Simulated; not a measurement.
## Monolayer HfNCl, strain -4 %: surface electronic structure

Aim: the bands that angle-resolved photoemission would see on monolayer HfNCl, strain -4 %, and the vacuum level. Spin–orbit coupling is left out of the bands unless a step names it.

Main program and level: unnamed code; DFT, PBEsol, plane-wave PAW, scalar-relativistic; PAW set soft_1.

### 1. The structure

The cell holds 6 atoms: 2 Cl, 2 Hf and 2 N. Its edges and angles: a = 3.422 Å, b = 3.422 Å, c = 21.205 Å, α = 90.0°, β = 90.0°, γ = 120.0°. It derives from HfNCl. How the cell was made: sheets cut from a layered crystal; 1 sheet; biaxial strain (%): -4. Regions: L1, 1 atom (1 Cl); L2, 2 atoms (1 N and 1 Hf); L3, 2 atoms (1 Hf and 1 N); rest, 1 atom (1 Cl). Vacuum lies along c.

### 2. Relaxing the atoms

Levels and vacuum steps follow bond lengths, so the atoms are relaxed first. A dispersion term is on.

File input.yaml:

```yaml
crystal:
  lattice:
    - [3.4220034211, 0.0, 0.0]
    - [-1.7110017101, 2.9635418938, 0.0]
    - [0.0, 0.0, 21.2052067751]
  atoms:
    - { symbol: Cl, position: [0.333333333, 0.666666667, 0.646313281] }
    - { symbol: Hf, position: [0.666666667, 0.333333333, 0.561207377] }
    - { symbol: "N", position: [0.0, 0.0, 0.540272788] }
    - { symbol: "N", position: [0.666666667, 0.333333333, 0.459727212] }
    - { symbol: Hf, position: [0.0, 0.0, 0.438792623] }
    - { symbol: Cl, position: [0.333333333, 0.666666667, 0.353686719] }
kpoints:
  mp_grid: { grid: [6, 6, 1] }
scf:
  occupations: { method: fermi_dirac, width: 0.02 }
  n_extra_bands: 8
hamiltonian:
  xc: pbesol
  pseudopotentials: { kind: paw, paw: { folder: soft_1 }, xc_functional: pbe }
  dispersion: d3bj
output:
  forces: true
  write_potential: true
  volumetric_format: []
relax:
  f_tol: 0.03
  max_steps: 45
```

The run is started by

```
$ dft run input.yaml --threads 4 --pin off --max-ram 11264MiB --backend cpu --events-out ev --progress --plain --runs-dir out
```

Numbers of over 12 decimals in the logs are rounded to 6 here.

The log of the run:

```text
scf.n_extra_bands = 8 over 38 filled bands (N_el = 76.0): the run solves 46 bands
Engine: dft, x86_64-unknown-linux-gnu
Pseudopotentials: kind: paw
Pseudopotential: Cl, paw, valence charge 7, recommended cutoff 420 eV (normal), soft_1/Cl.paw
Pseudopotential: Hf, paw, valence charge 26, recommended cutoff 420 eV (normal), soft_1/Hf.paw
Pseudopotential: N, paw, valence charge 5, recommended cutoff 420 eV (normal), soft_1/N.paw
Functional definition: PBEsol
  exchange = pbesol_x
  correlation = pbesol_c
Crystal: 6 atoms, lattice volume = 215.047 Å³
Basis set: ecut = 420 eV, 4187 PW (Γ), exchange–correlation on 48×48×288 points (8 copies of the dense FFT grid, shifted against one another)
Bands: 46, of which v1, the nominal top of the filled ones, is band 38 counted from 1 (37 counted from 0)
Symmetry: 12 space group operations
Space group: P-3m1 (ITA 164), of the structure as read, at distance tolerance 6.0e-5 Å
k-points: 7 of 36
Non-local potential: Cl, projectors of the file, l = 0: 2, l = 1: 2, l = 2: 1
Non-local potential: Hf, projectors of the file, l = 0: 3, l = 1: 2, l = 2: 2, l = 3: 3
Non-local potential: N, projectors of the file, l = 0: 2, l = 1: 2, l = 2: 1
PAW form: soft (Blöchl's): semilocal exchange-correlation on the pseudo side does not see the compensation charge
PAW frozen core: Cl, regenerated for the run's functional, and the local potential with it (the file was generated under x = pbe(κ = 0.804, μ = 0.219515), c = pbe(β = 0.066725))
PAW frozen core: Hf, regenerated for the run's functional, and the local potential with it (the file was generated under x = pbe(κ = 0.804, μ = 0.219515), c = pbe(β = 0.066725))
PAW frozen core: N, regenerated for the run's functional, and the local potential with it (the file was generated under x = pbe(κ = 0.804, μ = 0.219515), c = pbe(β = 0.066725))
PAW one-centre angular grid: Cl, 110 points (default); XC on 64 Gauss nodes
PAW one-centre angular grid: Hf, 590 points (default); XC on 64 Gauss nodes
PAW one-centre angular grid: N, 110 points (default); XC on 64 Gauss nodes
Initial density: superposition of atomic densities (neutral atoms: chi_scale 0, normalization atom)
Initial wavefunctions: pseudopotential atomic-orbital guess
Functional: x = pbesol(κ = 0.804, μ = 0.123457), c = pbesol(β = 0.046)
SCF iter   1: F=—  HF=-34095.634611 eV  |F-HF|=—  |Δ(HF+E_count)|=         —  Δρ=9.43e-2  dr2=2.66e1  ethr=3.10e-3  ⟨swp⟩=8.0  Hψ=1450  notcnv=0
preconditioner: auto → Resta (q_TF=auto, 2.294 Å⁻¹)  ε∞=2.6  [insulator: Δε(μ)=2.140 eV  Ē_g=16.890 eV  σ=0.020 eV  W_gap=1.00  n_scr=44 (ndim 8)  ℏωp=21.5 eV  f_vac=0.577  D(μ)=0.00/eV (n_scr^D=0)  ε∞_Penn≈2.6  vacuum switching on, ρ_ref=2.1e-2 e/Å³]
SCF iter   2: F=—  HF=-34089.083988 eV  |F-HF|=—  |Δ(HF+E_count)|=    6.55e0  Δρ=3.90e-2  dr2=2.10e0  ethr=3.10e-3  ⟨swp⟩=4.0  Hψ=853  notcnv=0  defer=18
SCF iter   3: F=—  HF=-34088.629071 eV  |F-HF|=—  |Δ(HF+E_count)|=   4.55e-1  Δρ=1.45e-2  dr2=2.84e-1  ethr=2.76e-3  ⟨swp⟩=2.7  Hψ=553  notcnv=0  defer=18
SCF iter   4: F=—  HF=-34088.592673 eV  |F-HF|=—  |Δ(HF+E_count)|=   3.64e-2  Δρ=3.54e-3  dr2=3.04e-2  ethr=3.74e-4  ⟨swp⟩=3.3  Hψ=682  notcnv=0  defer=18
SCF iter   5: F=—  HF=-34088.581354 eV  |F-HF|=—  |Δ(HF+E_count)|=   1.13e-2  Δρ=8.17e-4  dr2=2.20e-3  ethr=4.00e-5  ⟨swp⟩=3.1  Hψ=649  notcnv=0  defer=18
SCF iter   6: F=—  HF=-34088.580471 eV  |F-HF|=—  |Δ(HF+E_count)|=   8.83e-4  Δρ=4.10e-4  dr2=3.58e-4  ethr=2.90e-6  ⟨swp⟩=3.3  Hψ=733  notcnv=0  defer=18
SCF iter   7: F=—  HF=-34088.580451 eV  |F-HF|=—  |Δ(HF+E_count)|=   2.00e-5  Δρ=1.41e-4  dr2=5.35e-5  ethr=4.72e-7  ⟨swp⟩=2.0  Hψ=540  notcnv=0  defer=18
SCF iter   8: F=-34088.580449 eV  HF=-34088.580448 eV  |F-HF|=1.88e-7  |Δ(HF+E_count)|=   2.53e-6  Δρ=3.88e-5  dr2=2.61e-6  ethr=2.96e-8  ⟨swp⟩=13.6  Hψ=3778  notcnv=0
SCF 1 converged in 8 iterations: F = -34088.580449 eV  dr2 = 2.61e-6
  greatest PAW one-centre occupation: 0.998 electrons in one spin orbital (limit 2), on the Hf atom at site 4 (counted from 0), in its partial waves of l = 0
relax step   1: F+E_penalty+E_count = -34088.58044854 eV  Δ(F+E_penalty+E_count) = +0.000e0 eV  max|allowed force component| = 9.260e-1 eV/Å  Δτ_max = 0.0000 Å  (8 SCF iters, dr2 threshold 2.25e-5 eV, accepted)
Initial density: handed on by an earlier stage of this run
Initial wavefunctions: those handed on with the density
iter 1 solved again at ethr=7.44e-5 eV; its pass at ethr=3.10e-3 eV (dr2=5.65e-2 eV) is discarded
SCF iter   1: F=—  HF=-34088.632360 eV  |F-HF|=—  |Δ(HF+E_count)|=         —  Δρ=5.52e-3  dr2=5.36e-2  ethr=7.44e-5  ⟨swp⟩=2.1  Hψ=1325  notcnv=0  defer=20
preconditioner: auto → Resta (q_TF=auto, 2.294 Å⁻¹)  ε∞=2.6  [insulator: Δε(μ)=2.425 eV  Ē_g=16.791 eV  σ=0.020 eV  W_gap=1.00  n_scr=44 (ndim 8)  ℏωp=21.5 eV  f_vac=0.570  D(μ)=0.00/eV (n_scr^D=0)  ε∞_Penn≈2.6  vacuum switching on, ρ_ref=2.0e-2 e/Å³]
SCF iter   2: F=—  HF=-34088.622585 eV  |F-HF|=—  |Δ(HF+E_count)|=   9.77e-3  Δρ=2.39e-3  dr2=9.85e-3  ethr=7.05e-5  ⟨swp⟩=2.9  Hψ=533  notcnv=0  defer=20
SCF iter   3: F=—  HF=-34088.621421 eV  |F-HF|=—  |Δ(HF+E_count)|=   1.16e-3  Δρ=1.34e-3  dr2=2.57e-3  ethr=1.30e-5  ⟨swp⟩=2.0  Hψ=542  notcnv=0  defer=20
SCF iter   4: F=—  HF=-34088.621225 eV  |F-HF|=—  |Δ(HF+E_count)|=   1.96e-4  Δρ=2.90e-4  dr2=1.50e-4  ethr=3.38e-6  ⟨swp⟩=2.0  Hψ=527  notcnv=0  defer=20
SCF iter   5: F=—  HF=-34088.621231 eV  |F-HF|=—  |Δ(HF+E_count)|=   6.05e-6  Δρ=1.35e-4  dr2=3.21e-5  ethr=7.05e-8  ⟨swp⟩=11.9  Hψ=3536  notcnv=0
SCF iter   6: F=-34088.621226 eV  HF=-34088.621228 eV  |F-HF|=2.00e-6  |Δ(HF+E_count)|=   3.80e-6  Δρ=3.24e-5  dr2=1.56e-6  ethr=4.23e-8  ⟨swp⟩=13.0  Hψ=3509  notcnv=0
SCF 2 converged in 6 iterations: F = -34088.621226 eV  dr2 = 1.56e-6
  greatest PAW one-centre occupation: 0.998 electrons in one spin orbital (limit 2), on the Hf atom at site 4 (counted from 0), in its partial waves of l = 3
relax step   2: F+E_penalty+E_count = -34088.62122555 eV  Δ(F+E_penalty+E_count) = -4.078e-2 eV  max|allowed force component| = 6.106e-1 eV/Å  Δτ_max = 0.1227 Å  (6 SCF iters, dr2 threshold 5.36e-5 eV, accepted)
SCF iter   1: F=—  HF=-34088.655411 eV  |F-HF|=—  |Δ(HF+E_count)|=         —  Δρ=2.04e-3  dr2=1.40e-2  ethr=1.01e-4  ⟨swp⟩=5.3  Hψ=806  notcnv=0  defer=20
preconditioner: auto → Resta (q_TF=auto, 2.294 Å⁻¹)  ε∞=2.6  [insulator: Δε(μ)=2.377 eV  Ē_g=16.882 eV  σ=0.020 eV  W_gap=1.00  n_scr=44 (ndim 8)  ℏωp=21.5 eV  f_vac=0.576  D(μ)=0.00/eV (n_scr^D=0)  ε∞_Penn≈2.6  vacuum switching on, ρ_ref=2.1e-2 e/Å³]
SCF iter   2: F=—  HF=-34088.651511 eV  |F-HF|=—  |Δ(HF+E_count)|=   3.90e-3  Δρ=8.35e-4  dr2=1.54e-3  ethr=1.84e-5  ⟨swp⟩=2.6  Hψ=521  notcnv=0  defer=20
SCF iter   3: F=—  HF=-34088.651071 eV  |F-HF|=—  |Δ(HF+E_count)|=   4.40e-4  Δρ=4.00e-4  dr2=3.55e-4  ethr=2.02e-6  ⟨swp⟩=2.0  Hψ=550  notcnv=0  defer=20
SCF iter   4: F=—  HF=-34088.651008 eV  |F-HF|=—  |Δ(HF+E_count)|=   6.25e-5  Δρ=1.24e-4  dr2=2.52e-5  ethr=4.67e-7  ⟨swp⟩=2.0  Hψ=498  notcnv=0  defer=20
SCF iter   5: F=-34088.651007 eV  HF=-34088.651008 eV  |F-HF|=9.74e-7  |Δ(HF+E_count)|=   2.65e-8  Δρ=4.69e-5  dr2=3.59e-6  ethr=3.07e-8  ⟨swp⟩=13.1  Hψ=3577  notcnv=0
SCF 3 converged in 5 iterations: F = -34088.651007 eV  dr2 = 3.59e-6
relax step   3: F+E_penalty+E_count = -34088.65100724 eV  Δ(F+E_penalty+E_count) = -2.978e-2 eV  max|allowed force component| = 1.247e-1 eV/Å  Δτ_max = 0.0481 Å  (5 SCF iters, dr2 threshold 2.33e-5 eV, accepted)
SCF iter   1: F=—  HF=-34088.652395 eV  |F-HF|=—  |Δ(HF+E_count)|=         —  Δρ=4.89e-4  dr2=8.58e-4  ethr=2.61e-6  ⟨swp⟩=2.9  Hψ=696  notcnv=0  defer=20
preconditioner: auto → Resta (q_TF=auto, 2.294 Å⁻¹)  ε∞=2.6  [insulator: Δε(μ)=2.378 eV  Ē_g=16.860 eV  σ=0.020 eV  W_gap=1.00  n_scr=44 (ndim 8)  ℏωp=21.5 eV  f_vac=0.576  D(μ)=0.00/eV (n_scr^D=0)  ε∞_Penn≈2.6  vacuum switching on, ρ_ref=2.1e-2 e/Å³]
SCF iter   2: F=—  HF=-34088.652082 eV  |F-HF|=—  |Δ(HF+E_count)|=   3.13e-4  Δρ=2.12e-4  dr2=1.07e-4  ethr=1.13e-6  ⟨swp⟩=2.0  Hψ=474  notcnv=0  defer=20
SCF iter   3: F=—  HF=-34088.652049 eV  |F-HF|=—  |Δ(HF+E_count)|=   3.28e-5  Δρ=1.07e-4  dr2=2.46e-5  ethr=1.41e-7  ⟨swp⟩=2.0  Hψ=498  notcnv=0  defer=20
SCF iter   4: F=—  HF=-34088.652044 eV  |F-HF|=—  |Δ(HF+E_count)|=   5.72e-6  Δρ=2.95e-5  dr2=1.36e-6  ethr=3.24e-8  ⟨swp⟩=2.0  Hψ=500  notcnv=0  defer=20
SCF iter   5: F=-34088.652043 eV  HF=-34088.652043 eV  |F-HF|=1.54e-7  |Δ(HF+E_count)|=   1.41e-7  Δρ=1.23e-5  dr2=1.98e-7  ethr=1.28e-9  ⟨swp⟩=12.0  Hψ=2972  notcnv=0
SCF 4 converged in 5 iterations: F = -34088.652043 eV  dr2 = 1.98e-7
  Residual-converged pass: ⟨swp⟩=1.0  Hψ=350  notcnv=0  max |occ|·‖R‖ = 7.1e-9 eV (tolerance 1.0e-8 eV)  dr2=1.98e-7  dr2_onsite=8.39e-8  max |Δocc| = 0.0e0
relax step   4: F+E_penalty+E_count = -34088.65204324 eV  Δ(F+E_penalty+E_count) = -1.036e-3 eV  max|allowed force component| = 3.386e-2 eV/Å  Δτ_max = 0.0056 Å  (5 SCF iters, dr2 threshold 9.72e-7 eV, accepted)
SCF iter   1: F=—  HF=-34088.652321 eV  |F-HF|=—  |Δ(HF+E_count)|=         —  Δρ=3.00e-4  dr2=2.76e-4  ethr=5.78e-6  ⟨swp⟩=2.1  Hψ=597  notcnv=0  defer=20
preconditioner: auto → Resta (q_TF=auto, 2.294 Å⁻¹)  ε∞=2.6  [insulator: Δε(μ)=2.378 eV  Ē_g=16.856 eV  σ=0.020 eV  W_gap=1.00  n_scr=44 (ndim 8)  ℏωp=21.5 eV  f_vac=0.575  D(μ)=0.00/eV (n_scr^D=0)  ε∞_Penn≈2.6  vacuum switching on, ρ_ref=2.1e-2 e/Å³]
SCF iter   2: F=—  HF=-34088.652274 eV  |F-HF|=—  |Δ(HF+E_count)|=   4.71e-5  Δρ=1.29e-4  dr2=3.80e-5  ethr=3.63e-7  ⟨swp⟩=2.0  Hψ=510  notcnv=0  defer=20
SCF iter   3: F=—  HF=-34088.652195 eV  |F-HF|=—  |Δ(HF+E_count)|=   7.86e-5  Δρ=7.08e-5  dr2=8.96e-6  ethr=5.00e-8  ⟨swp⟩=2.1  Hψ=501  notcnv=0  defer=20
SCF iter   4: F=—  HF=-34088.652193 eV  |F-HF|=—  |Δ(HF+E_count)|=   1.87e-6  Δρ=1.85e-5  dr2=5.33e-7  ethr=1.18e-8  ⟨swp⟩=2.0  Hψ=501  notcnv=0  defer=20
SCF iter   5: F=-34088.652193 eV  HF=-34088.652193 eV  |F-HF|=6.43e-8  |Δ(HF+E_count)|=   3.70e-8  Δρ=7.81e-6  dr2=8.70e-8  ethr=1.32e-10  ⟨swp⟩=11.6  Hψ=2884  notcnv=0
SCF 5 converged in 5 iterations: F = -34088.652193 eV  dr2 = 8.70e-8
relax step   5: F+E_penalty+E_count = -34088.65219335 eV  Δ(F+E_penalty+E_count) = -1.501e-4 eV  max|allowed force component| = 2.978e-4 eV/Å  Δτ_max = 0.0032 Å  (5 SCF iters, accepted)
NSCF: frozen V_eff on 7 k-points
the band table was solved once a step of the walk had ended and its energy, with any forces and stress, was formed, with the checks that follow a solve (1916 applications of the Hamiltonian). They found nothing against the state; the energy, forces and stress were not computed again (output.eigenvalues in the input reference)
SCF converged after 5 iterations
Free energy (F): -34088.652193 eV
Harris-Foulkes:  -34088.652193 eV  (|F-HF|=6.43e-8)
Internal energy: -34088.652193 eV  (E = F + TS)
E sigma→0 (E₀):  -34088.652193 eV
Fermi energy:    2.492307 eV
--- Per-component energies (eV) ---
  E_band       = -980.134092
  E_kinetic    = 1387.398588
  E_local      = -103405.535689  (includes V_loc(G=0)·N_el)
  E_nonlocal   = 272.442358
  E_hartree    = 50920.935163
  E_xc         = -863.095935
  E_vxc        = -895.751459  (∫ρ·V_xc dr)
  E_paw        = -16687.665883  (= ΣΔE_a)
  E_vpaw       = -180.515666  (= ΣTr[D̂ρ^β])
  E_aug_tail   = 0.002139  (compensation charges beyond the density's cutoff)
  E_ewald      = 34285.414920
  E_disp       = -1.263030  (pairwise vdW)
  E_core_change = 2.715174  (= ΣΔE_core)
  E_smearing   = -0.000000  (= −TS)
  E_closure    = 0.000000  (closes the sum)
  Σ components = -34088.652193   (vs F -34088.652193, Δ=0.00e0)
--- Forces (eV/Å), atoms counted from 1 ---
  atom   1  Cl    -0.00000000    -0.00000000    -0.00029784
  atom   2  Hf     0.00000000    -0.00000000    -0.00005065
  atom   3  N      0.00000000     0.00000000     0.00023078
  atom   4  N     -0.00000000     0.00000000    -0.00023078
  atom   5  Hf    -0.00000000     0.00000000     0.00005065
  atom   6  Cl     0.00000000     0.00000000     0.00029784
  max |Σ_I F_I| component: 1.85e-17 eV/Å
--- Band table (eV; the first three rows and the last of 7) ---
  k-point 0: bands = [... 34 lower, -0.0311, 0.0041, 0.0041, 1.3083, 4.7951, 4.7951, 5.4580, 5.7980, ... 4 higher]
  k-point 1: bands = [... 34 lower, -0.7033, -0.4097, -0.1160, 1.0598, 4.9284, 4.9983, 5.4201, 6.0338, ... 4 higher]
  k-point 2: bands = [... 34 lower, -0.8489, -0.5175, -0.0287, 0.6181, 5.3508, 5.4687, 5.6699, 6.4325, ... 4 higher]
  k-point 6: bands = [... 34 lower, -1.2127, -0.2264, -0.2264, 0.8103, 3.6902, 4.6070, 6.3952, 6.3952, ... 4 higher]
--- Relaxed structure (5 steps of the walk, 5 accepted, 0 SCFs on fresh bases) ---
  F+E_penalty+E_count = -34088.65219335 eV   max|allowed force component| = 2.978e-4 eV/Å
  atoms:
    - { symbol: Cl, position: [0.333333, 0.666667, 0.650085] }
    - { symbol: Hf, position: [0.666667, 0.333333, 0.563907] }
    - { symbol: N, position: [0, 0, 0.540259] }
    - { symbol: N, position: [0.666667, 0.333333, 0.459741] }
    - { symbol: Hf, position: [0, 0, 0.436093] }
    - { symbol: Cl, position: [0.333333, 0.666667, 0.349915] }
```

It took 16 s on 4 threads of Intel Xeon at 2.50GHz (Skylake/Cascade Lake), shared host; peak memory 0.63 GiB.

The steps of the relaxation:

```csv
step,energy less that of the first step (eV),largest force component (eV/Å)
1,0.0000,0.9260
2,-0.0408,0.6106
3,-0.0706,0.1247
4,-0.0716,0.0339
5,-0.0717,0.0003
```

The run keeps the 12 symmetry operations that it works with, so distortions that break them were not tested.

The atoms that moved most (Å):

```csv
atom,dx,dy,dz,length
Cl1,0.000,0.000,0.080,0.080
Cl6,0.000,0.000,-0.080,0.080
Hf2,0.000,0.000,0.057,0.057
Hf5,0.000,0.000,-0.057,0.057
```

The relaxed structure:

```cif
data_structure
_symmetry_space_group_name_H-M 'P 1'
_symmetry_Int_Tables_number 1
_cell_length_a 3.4220
_cell_length_b 3.4220
_cell_length_c 21.2052
_cell_angle_alpha 90.000
_cell_angle_beta 90.000
_cell_angle_gamma 120.000
_cell_volume 215.05
loop_
_atom_site_label
_atom_site_type_symbol
_atom_site_fract_x
_atom_site_fract_y
_atom_site_fract_z
_atom_site_occupancy
Cl1 Cl 0.33333 0.66667 0.65009 1
Hf2 Hf 0.66667 0.33333 0.56391 1
N3 N 0.00000 0.00000 0.54026 1
N4 N 0.66667 0.33333 0.45974 1
Hf5 Hf 0.00000 0.00000 0.43609 1
Cl6 Cl 0.33333 0.66667 0.34991 1
```

A gap read on the k-mesh alone can miss the band edges.

Numbers from this step:

* free energy: -34088.6522 eV
* Fermi energy: 2.492 eV
* symmetry operations: 12
* gap on the k-mesh: 2.382 eV
* ionisation potential, upper face: 6.396 eV
* upper vacuum level less the lowest empty level (Kohn–Sham affinity): 4.014 eV
* ionisation potential, lower face: 6.396 eV

The relaxation ends 12 meV an atom lower, with a largest force component of 3.0e-4 eV/Å.

### 3. Layer-resolved bands, DOS and potential

The main run: bands along the zone's path, the projected DOS and the planar potential.

File input.yaml:

```yaml
crystal:
  lattice:
    - [3.4220034207, -3.0e-10, 0.0]
    - [-1.7110017101, 2.9635418943, 0.0]
    - [0.0, 0.0, 21.2052067751]
  atoms:
    - { symbol: Cl, position: [0.3333333333, 0.6666666667, 0.6500851186] }
    - { symbol: Hf, position: [0.6666666667, 0.3333333333, 0.5639066061] }
    - { symbol: "N", position: [0.0, 0.0, 0.5402585128] }
    - { symbol: "N", position: [0.6666666667, 0.3333333333, 0.4597414872] }
    - { symbol: Hf, position: [0.0, 0.0, 0.4360933939] }
    - { symbol: Cl, position: [0.3333333333, 0.6666666667, 0.3499148814] }
kpoints:
  mp_grid: { grid: [12, 12, 1] }
scf:
  occupations: { method: fermi_dirac, width: 0.02 }
  n_extra_bands: 8
hamiltonian:
  xc: pbesol
  pseudopotentials: { kind: paw, paw: { folder: soft_1 }, xc_functional: pbe }
output:
  forces: true
  write_potential: true
  volumetric_format: []
  dos:
    projected: true
    de: 0.05
    e_range: [-30, 12]
    method: { smearing: { sigma: 0.12, scheme: gaussian } }
  eigenstates:
    kpoints:
      - [0.33333333, 0.33333333, 0.0]
      - [0.31666667, 0.31666667, 0.0]
      - [0.3, 0.3, 0.0]
      - [0.28333333, 0.28333333, 0.0]
      - [0.26666667, 0.26666667, 0.0]
      - [0.25, 0.25, 0.0]
      # [... 40 more points ...]
      - [0.36666667, 0.26666667, 0.0]
      - [0.35, 0.3, 0.0]
    e_range: [-8.0, 6.0]
    unfold:
      supercell_matrix: [[1, 0, 0], [0, 1, 0], [0, 0, 1]]
      layers:
        axis: 3
        edges: [0.161282, 0.426398, 0.573602, 0.576483, 0.838717]
```

The log of the run:

```text
[...]
Crystal: 6 atoms, lattice volume = 215.047 Å³
Basis set: ecut = 420 eV, 4187 PW (Γ), exchange–correlation on 48×48×288 points (8 copies of the dense FFT grid, shifted against one another)
Bands: 46, of which v1, the nominal top of the filled ones, is band 38 counted from 1 (37 counted from 0)
Symmetry: 12 space group operations
[...]
k-points: 19 of 144
[...]
SCF iter   1: F=—  HF=-34094.397889 eV  |F-HF|=—  |Δ(HF+E_count)|=         —  Δρ=9.38e-2  dr2=2.69e1  ethr=3.10e-3  ⟨swp⟩=8.1  Hψ=3854  notcnv=0
[...]
SCF iter  10: F=-34087.389337 eV  HF=-34087.389337 eV  |F-HF|=1.79e-9  |Δ(HF+E_count)|=   1.17e-7  Δρ=2.33e-6  dr2=1.07e-8  ethr=1.32e-10  ⟨swp⟩=22.4  Hψ=8868  notcnv=0
SCF 1 converged in 10 iterations: F = -34087.389337 eV  dr2 = 1.07e-8
[...]
NSCF: frozen V_eff on 48 k-points
WARN: The output density's exchange-correlation potential varies sharply where the density is thin. Do not read a vacuum level from v_tot or v_xc, or from such a field of the output density. On a cell that repeats whose density bears no net charge and no dipole along the vacuum's axis use v_es (v_loc + v_h of the components); under efield.dipole_correction with no amplitude use v_es + v_field, which holds any externa [...]
SCF converged after 10 iterations
Free energy (F): -34087.389337 eV
[...]
Internal energy: -34087.389337 eV  (E = F + TS)
E sigma→0 (E₀):  -34087.389337 eV
Fermi energy:    2.498067 eV
[...]
--- Forces (eV/Å), atoms counted from 1 ---
  atom   1  Cl    -0.00000000     0.00000000     0.06959107
  atom   2  Hf    -0.00000000    -0.00000000     0.05029881
  atom   3  N      0.00000000     0.00000000     0.01104955
  atom   4  N     -0.00000000    -0.00000000    -0.01104955
  atom   5  Hf     0.00000000     0.00000000    -0.05029881
  atom   6  Cl     0.00000000     0.00000000    -0.06959107
  max |Σ_I F_I| component: 1.85e-17 eV/Å
--- Band table (eV; the first three rows and the last of 19) ---
  k-point 0: bands = [... 34 lower, -0.0312, 0.0040, 0.0040, 1.3089, 4.7956, 4.7956, 5.4583, 5.7984, ... 4 higher]
  k-point 1: bands = [... 34 lower, -0.2410, -0.1619, -0.0113, 1.2657, 4.8348, 4.8535, 5.3278, 5.8661, ... 4 higher]
  k-point 2: bands = [... 34 lower, -0.7032, -0.4097, -0.1160, 1.0603, 4.9288, 4.9987, 5.4206, 6.0342, ... 4 higher]
  k-point 18: bands = [... 34 lower, -1.2124, -0.2259, -0.2259, 0.8109, 3.6906, 4.6074, 6.3955, 6.3955, ... 4 higher]
```

It took 19 s on 4 threads; peak memory 0.72 GiB; 69 s of CPU time.

The column dr2 measures how far the density is from self-consistency, as an energy; F and HF (Harris–Foulkes) agree once it is small.

This step gave:

| Property | Result |
| --- | --- |
| free energy | -34087.3893 eV |
| Fermi energy | 2.498 eV |
| zero of energy | valence-band maximum |
| share of occupied states in no projected shell | 0.0029 of the occupied states in the window |

[end of part 1 of 2]

[Logs are printed without paths, hosts, clocks, repeated set-up lines and the standing remarks that a program may print on its own settings, such as how far it seeks lower states.]

[Hosts, paths, dates, database ids (printed as entryN), source tags and the programs' standing remarks are cut or masked in the printed files.]

[Maps of the electrostatic potential energy from the program leave out the sawtooth potential of an applied field or a dipole correction, so their vacuum need not be flat; work functions include it.]
